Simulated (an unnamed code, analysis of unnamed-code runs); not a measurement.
**CaO (Fm-3m): the host for defect calculations**

Aim: the runs on the perfect crystal CaO (Fm-3m) that a defect calculation needs first.

Main program and level: unnamed code; plane-wave PAW DFT, PBEsol; relaxation of the host's cell and atoms, in the first sound run; inputs show where later runs differ.

## (1) The structure

The structure is cubic, space group Fm-3m (No. 225). The conventional cell has a = 4.768 Å, b = 4.768 Å, c = 4.768 Å, α = 90.00°, β = 90.00°, γ = 90.00°. Nearest to Ca lie 6 O at 2.38 Å. Nearest to O lie 6 Ca at 2.38 Å. Farther neighbours and most contacts between anions are not listed.

## (2) Host cell relaxation

Cell and atoms are relaxed together, until forces and stress fall under their thresholds.

File cell/input.yaml:

```yaml
crystal:
  lattice:
    - [0.0, 2.3838, 2.3838]
    - [2.3838, 0.0, 2.3838]
    - [2.3838, 2.3838, 0.0]
  atoms:
    - { symbol: Ca, position: [0.0, 0.0, 0.0] }
    - { symbol: O, position: [0.5, 0.5, 0.5] }
basis:
  ecutwfc: 420
  xc_grid: 2
hamiltonian:
  xc: pbesol
kpoints:
  mp_grid: { grid: [10, 10, 10] }
scf:
  occupations: { method: fixed }
  max_iter: 100
relax:
  f_tol: 0.005
  max_steps: 60
  cell: {}
output:
  forces: true
  stress: true
checkpoint:
  write: "../cell.run"
  compress: false
  write_wavefunctions: false
  write_every: 100000
```

Started as:

```
dft run input.yaml --threads 4 --pin off --max-ram 7536MiB --backend cpu --events-out ev --progress --plain --runs-dir out
```

Numbers of over 12 decimals in the logs are rounded to 6 here.

What it wrote:

```text
[... repeated set-up lines and file paths are left out, and long positions are rounded to six places ...]
Engine: dft, x86_64-unknown-linux-gnu
Pseudopotentials: kind: paw
Pseudopotential: Ca, paw, valence charge 10, recommended cutoff 420 eV (normal), Ca.paw
Pseudopotential: O, paw, valence charge 6, recommended cutoff 420 eV (normal), O.paw
Functional definition: PBEsol
  exchange = pbesol_x
  correlation = pbesol_c
Crystal: 2 atoms, lattice volume = 27.092 Å³
Basis set: ecut = 420 eV, 531 PW (Γ), exchange–correlation on 48×48×48 points (8 copies of the dense FFT grid, shifted against one another)
Bands: 12, of which v1, the nominal top of the filled ones, is band 8 counted from 1 (7 counted from 0)
Symmetry: 48 space group operations
Space group: Fm-3m (ITA 225), of the structure as read, at distance tolerance 3.0e-5 Å
k-points: 47 of 1000
Non-local potential: Ca, projectors of the file, l = 0: 3, l = 1: 2, l = 2: 2
Non-local potential: O, projectors of the file, l = 0: 2, l = 1: 2, l = 2: 1
PAW form: soft (Blöchl's): semilocal exchange-correlation on the pseudo side does not see the compensation charge
PAW frozen core: Ca, regenerated for the run's functional, and the local potential with it (the file was generated under x = pbe(κ = 0.804, μ = 0.219515), c = pbe(β = 0.066725))
PAW frozen core: O, regenerated for the run's functional, and the local potential with it (the file was generated under x = pbe(κ = 0.804, μ = 0.219515), c = pbe(β = 0.066725))
PAW one-centre angular grid: Ca, 110 points (default); XC on 64 Gauss nodes
PAW one-centre angular grid: O, 110 points (default); XC on 64 Gauss nodes
Initial density: superposition of atomic densities (neutral atoms: chi_scale 0, normalization atom), corrected by the library's trained network
Initial wavefunctions: pseudopotential atomic-orbital guess
Functional: x = pbesol(κ = 0.804, μ = 0.123457), c = pbesol(β = 0.046)
SCF iter   1: F=—  HF=-2358.118547 eV  |F-HF|=—  |Δ(HF+E_count)|=         —  Δρ=1.46e-2  dr2=5.13e-2  ethr=1.77e-3  ⟨swp⟩=4.8  Hψ=3313  notcnv=0  defer=13
preconditioner: auto → none  [insulator: Δε(μ)=3.331 eV  Ē_g=18.027 eV  n_scr=8 (ndim 8)  ℏωp=26.7 eV  f_vac=0.000  ε∞_Penn≈3.2]
SCF iter   2: F=—  HF=-2358.112744 eV  |F-HF|=—  |Δ(HF+E_count)|=   5.80e-3  Δρ=1.18e-2  dr2=3.22e-2  ethr=3.21e-4  ⟨swp⟩=2.0  Hψ=1222  notcnv=0  defer=82
SCF iter   3: F=—  HF=-2358.104911 eV  |F-HF|=—  |Δ(HF+E_count)|=   7.83e-3  Δρ=1.28e-3  dr2=4.05e-4  ethr=2.01e-4  ⟨swp⟩=2.0  Hψ=805  notcnv=0  defer=88
SCF iter   4: F=—  HF=-2358.104842 eV  |F-HF|=—  |Δ(HF+E_count)|=   6.93e-5  Δρ=3.62e-4  dr2=1.16e-5  ethr=2.53e-6  ⟨swp⟩=2.0  Hψ=983  notcnv=0  defer=90
SCF iter   5: F=—  HF=-2358.104855 eV  |F-HF|=—  |Δ(HF+E_count)|=   1.36e-5  Δρ=1.40e-4  dr2=5.06e-6  ethr=7.25e-8  ⟨swp⟩=2.0  Hψ=752  notcnv=0  defer=1
SCF iter   6: F=—  HF=-2358.104854 eV  |F-HF|=—  |Δ(HF+E_count)|=   1.02e-6  Δρ=3.05e-5  dr2=2.38e-7  ethr=3.16e-8  ⟨swp⟩=2.0  Hψ=694  notcnv=0  defer=1
SCF iter   7: F=-2358.104854 eV  HF=-2358.104854 eV  |F-HF|=3.20e-9  |Δ(HF+E_count)|=   4.91e-8  Δρ=4.12e-6  dr2=4.22e-9  ethr=6.25e-10  ⟨swp⟩=4.0  Hψ=1672  notcnv=0
SCF 1 converged in 7 iterations: F = -2358.104854 eV  dr2 = 4.22e-9
  greatest PAW one-centre occupation: 0.996 electrons in one spin orbital (limit 2), on the Ca atom at site 0 (counted from 0), in its partial waves of l = 0
relax step   1: F+E_penalty+E_count = -2358.10485408 eV  Δ(F+E_penalty+E_count) = +0.000e0 eV  max|allowed force component| = 7.678e-29 eV/Å  Δτ_max = 0.0000 Å  P = -0.040 GPa  Ω = 27.092 Å³  (7 SCF iters, dr2 threshold 1.00e-7 eV, accepted)
Initial density: handed on by an earlier stage of this run
Initial wavefunctions: pseudopotential atomic-orbital guess (no wavefunctions were taken with the density)
iter 1 solved again at ethr=2.86e-6 eV; its pass at ethr=3.10e-3 eV (dr2=4.57e-4 eV) is discarded
SCF iter   1: F=—  HF=-2358.104845 eV  |F-HF|=—  |Δ(HF+E_count)|=         —  Δρ=4.15e-6  dr2=4.33e-9  ethr=2.86e-6  ⟨swp⟩=2.2  Hψ=4620  notcnv=0  defer=77
eigensolver tolerance schedule: the retry pair's looser diagonalisation over-reported the residual by 105666.03 of it (diagonalisation noise at an unbounded share of the residual, at the tolerance the schedule requests for it); [...]
SCF iter   2: F=—  HF=-2358.104854 eV  |F-HF|=—  |Δ(HF+E_count)|=   8.75e-6  Δρ=3.47e-6  dr2=2.80e-9  ethr=2.70e-11  ⟨swp⟩=2.9  Hψ=1054  notcnv=0  defer=11
SCF iter   3: F=—  HF=-2358.104854 eV  |F-HF|=—  |Δ(HF+E_count)|=  6.75e-10  Δρ=6.62e-7  dr2=8.55e-11  ethr=1.75e-11  ⟨swp⟩=2.0  Hψ=705  notcnv=0  defer=11
SCF iter   4: F=-2358.104854 eV  HF=-2358.104854 eV  |F-HF|=1.82e-12  |Δ(HF+E_count)|=  1.00e-11  Δρ=1.62e-7  dr2=4.12e-12  ethr=1.00e-12  ⟨swp⟩=5.0  Hψ=2182  notcnv=0
SCF 2 converged in 4 iterations: F = -2358.104854 eV  dr2 = 4.12e-12
relax step   2: F+E_penalty+E_count = -2358.10485408 eV  Δ(F+E_penalty+E_count) = -2.298e-9 eV  max|allowed force component| = 5.785e-29 eV/Å  Δτ_max = 0.0000 Å  P = -0.040 GPa  Ω = 27.092 Å³  stress off target by 3.97e-2 GPa  SCF on the basis re-selected at this cell (its energy is not comparable with the rows above)  (4 SCF iters)
basis re-selected at this cell: Δ(F+E_penalty+E_count) = -2.298e-9 eV, ΔP = -0.000 GPa vs the last step (what re-selecting the basis moved, of the pressure what is left beyond the Pulay correction that the steps carried, after the strain that the cell walked [...]
SCF converged after 4 iterations
Free energy (F): -2358.104854 eV
Harris-Foulkes:  -2358.104854 eV  (|F-HF|=1.82e-12)
Internal energy: -2358.104854 eV  (E = F + TS)
E sigma→0 (E₀):  -2358.104854 eV
Fermi energy:    7.809039 eV
--- Per-component energies (eV) ---
  E_band       = -96.903725
  E_kinetic    = 455.570182
  E_local      = -877.232658  (includes V_loc(G=0)·N_el)
  E_nonlocal   = 112.865020
  E_hartree    = 289.402274
  E_xc         = -210.706528
  E_vxc        = -266.543874  (∫ρ·V_xc dr)
  E_paw        = -989.034604  (= ΣΔE_a)
  E_vpaw       = -100.369326  (= ΣTr[D̂ρ^β])
  E_aug_tail   = 0.002397  (compensation charges beyond the density's cutoff)
  E_ewald      = -1139.125020
  E_core_change = 0.154082  (= ΣΔE_core)
  E_smearing   = -0.000000  (= −TS)
  E_closure    = 0.000000  (closes the sum)
  Σ components = -2358.104854   (vs F -2358.104854, Δ=0.00e0)
--- Forces (eV/Å), atoms counted from 1 ---
  atom   1  Ca    -0.00000000     0.00000000    -0.00000000
  atom   2  O      0.00000000    -0.00000000    -0.00000000
  max |Σ_I F_I| component: 1.03e-28 eV/Å
--- Stress (GPa, compression-positive) ---
       -0.039712      -0.000000       0.000000
       -0.000000      -0.039712      -0.000000
        0.000000       0.000000      -0.039712
  P = ⅓ Tr σ = -0.0397 GPa (-0.397 kbar)
--- Relaxed structure (1 steps of the walk, 1 accepted, 1 SCFs on fresh bases) ---
  F+E_penalty+E_count = -2358.10485408 eV   max|allowed force component| = 5.785e-29 eV/Å   (the final SCF, on the basis selected at the relaxed cell)
  cell:  # Å, volume = 27.0919 Å³
    - [0.0, 2.3838, 2.3838]
    - [2.3838, 0.0, 2.3838]
    - [2.3838, 2.3838, 0.0]
  atoms:
    - { symbol: Ca, position: [0.0, 0.0, 0.0] }
    - { symbol: O, position: [0.500000, 0.500000, 0.500000] }
```

Elapsed: 0.86 s, on 4 threads of AMD EPYC 7R43, shared host; peak memory 0.33 GiB.

Little changed from the start: no atom moved by 0.005 Å and no cell edge by 0.1 %.

This step gave:

* pressure: -0.03971 GPa

## (3) Dielectric tensors of the host

The response to a uniform electric field gives the electronic dielectric tensor.

This step: plane-wave PAW DFPT, PBEsol; dielectric tensors, Born charges and zone-centre modes of the host (unnamed code).

File eps/input.yaml:

```yaml
crystal:
  lattice:
    - [0.0, 2.3838, 2.3838]
    - [2.3838, 0.0, 2.3838]
    - [2.3838, 2.3838, 0.0]
  atoms:
    - { symbol: Ca, position: [0.0, 0.0, 0.0] }
    - { symbol: O, position: [0.5, 0.5, 0.5] }
basis:
  ecutwfc: 420
hamiltonian:
  xc: pbesol
kpoints:
  mp_grid: { grid: [9, 9, 9] }
scf:
  occupations: { method: fixed }
  max_iter: 100
phonons:
  method: dfpt
  dielectric: true
  rigid_motions: translations
```

What it wrote:

```text
[...]
Crystal: 2 atoms, lattice volume = 27.092 Å³
Basis set: ecut = 420 eV, 531 PW (Γ), exchange–correlation on 48×48×48 points (8 copies of the dense FFT grid, shifted against one another)
Bands: 12, of which v1, the nominal top of the filled ones, is band 8 counted from 1 (7 counted from 0)
[... 1 set-up line as in the run before ...]
k-points: 75 of 729 (irreducible under 8 space group operations, time reversal used)
[...]
SCF iter   1: F=—  HF=-2358.118633 eV  |F-HF|=—  |Δ(HF+E_count)|=         —  Δρ=1.45e-2  dr2=5.06e-2  ethr=1.77e-3  ⟨swp⟩=4.7  Hψ=5326  notcnv=0  defer=24
[...]
SCF iter   8: F=-2358.104925 eV  HF=-2358.104925 eV  |F-HF|=3.23e-11  |Δ(HF+E_count)|=   1.89e-9  Δρ=4.28e-7  dr2=4.42e-11  ethr=1.00e-12  ⟨swp⟩=5.1  Hψ=4623  notcnv=0
SCF 1 converged in 8 iterations: F = -2358.104925 eV  dr2 = 4.42e-11
[...]
NSCF: frozen V_eff on 5 k-points
DFPT response loops at Γ: preconditioner auto → none (the input reference at scf.mixing.eps_inf says where Resta's filter doesn't serve); β = 0.50; Broyden in place of MSR1
SCF converged after 8 iterations
Free energy (F): -2358.104925 eV
[...]
Internal energy: -2358.104925 eV  (E = F + TS)
E sigma→0 (E₀):  -2358.104925 eV
Fermi energy:    7.809068 eV
[...]
--- Band table (eV; the first three rows and the last of 75) ---
  k-point 0: bands = [... 4 lower, -7.6668, 7.8091, 7.8091, 7.8091, 12.5860, 14.0749, 14.0749, 14.0749]
  k-point 1: bands = [... 4 lower, -7.4577, 7.3571, 7.6310, 7.6310, 13.1513, 14.0299, 14.2946, 14.2946]
  [... further k-points left out ...]
--- Phonons (Γ-DFPT): 2 representative perturbations + reference, on 75 of 729 k-points (Σ response iterations 7) ---
  k mesh reduced under 8 symmetry operations, with k and −k counted as one. Each operation leaves every solved perturbation unchanged. A smaller set is not considered because the run solves the response to a homogeneous field
  ASR residual: 3.642e-4 → 0.000e0 eV/Å²; symmetrization residual: 1.133e-7 eV/Å²
  ASR residual per site (eV/Å²): 1.62e-4 3.64e-4
  Γ frequencies (cm⁻¹): 0.00 0.00 0.00 272.72 272.72 272.72
  ε∞ (high-frequency dielectric tensor):
        3.855276     0.000000    -0.000000
        0.000000     3.855276    -0.000000
        0.000000     0.000000     3.855276
  ε⁰ (static dielectric tensor: ions relaxed, cell fixed):
       15.754697     0.000000    -0.000000
        0.000000    15.754697     0.000000
       -0.000000     0.000000    15.754697
  ε⁰ − ε∞ (ionic part):
       11.899420     0.000000    -0.000000
        0.000000    11.899420     0.000000
       -0.000000     0.000000    11.899420
  softest optical mode at Γ: 272.72 cm⁻¹; the repairs (sum rule, projections) moved no ω² at Γ by more than (2.49 cm⁻¹)²
  Born effective charges Z* (e; rows j = field, columns β = displacement):
    site 0:
         2.36043    0.00000   -0.00000
         0.00000    2.36043   -0.00000
         0.00000   -0.00000    2.36043
    site 1:
        -2.36043   -0.00000    0.00000
        -0.00000   -2.36043    0.00000
         0.00000    0.00000   -2.36043
  Z* charge neutrality: 7.282e-6 e pre-enforcement
  k-mesh period / interband length: 30.3 Å / 1.39 Å = 21.84 at k = (0.0000, 0.0000, 0.0000), direct gap 4.777 eV — 14 or more, which is no proof of convergence
  optical modes at Γ without the LO–TO term, one row a degenerate level:
      ω (cm⁻¹)  modes    IR ((D/Å)²/amu)
        272.72      3            33.7250
  optical modes at Γ + LO–TO along q̂ = [1.0000, 0.0000, 0.0000]:
      ω (cm⁻¹)  modes    IR ((D/Å)²/amu)
        272.72      2            22.4834
        551.30      1            11.2417
  optical modes at Γ + LO–TO along q̂ = [0.0000, 1.0000, 0.0000]:
      ω (cm⁻¹)  modes    IR ((D/Å)²/amu)
        272.72      2            22.4834
        551.30      1            11.2417
  optical modes at Γ + LO–TO along q̂ = [0.0000, 0.0000, 1.0000]:
      ω (cm⁻¹)  modes    IR ((D/Å)²/amu)
        272.72      2            22.4834
        551.30      1            11.2417
```

Wall time 3.8 s (4 threads); peak memory 0.43 GiB.

The column dr2 measures how far the density is from self-consistency, as an energy; F and HF (Harris–Foulkes) agree once it is small.

Electronic dielectric tensor:

```
3.86 0.00 0.00
0.00 3.86 0.00
0.00 0.00 3.86
```

Static dielectric tensor:

```
15.75  0.00  0.00
 0.00 15.75  0.00
 0.00  0.00 15.75
```

The electronic dielectric tensor is isotropic, 3.86. The static dielectric tensor is isotropic, 15.75.

## (4) Outcome

```
primitive cell vectors, lengths                : 3.371, 3.371, 3.371 Å
electronic dielectric constant                 : 3.86
static dielectric constant                     : 15.75
gap on the k-mesh of the response run (PBEsol) : 3.60 eV
```

The k-mesh can miss the band edges, so this gap is an upper bound at this level. All at zero temperature.

[Logs are printed without paths, hosts, clocks, repeated set-up lines and the standing remarks that a program may print on its own settings, such as how far it seeks lower states.]

[Hosts, paths, dates, database ids (printed as entryN), source tags and the programs' standing remarks are cut or masked in the printed files.]

[Runs of the host that timed out are not shown.]

[For some hosts the program warned that the k-mesh of the response run may be too coarse for force constants and the static dielectric constant; such warnings are not always shown.]
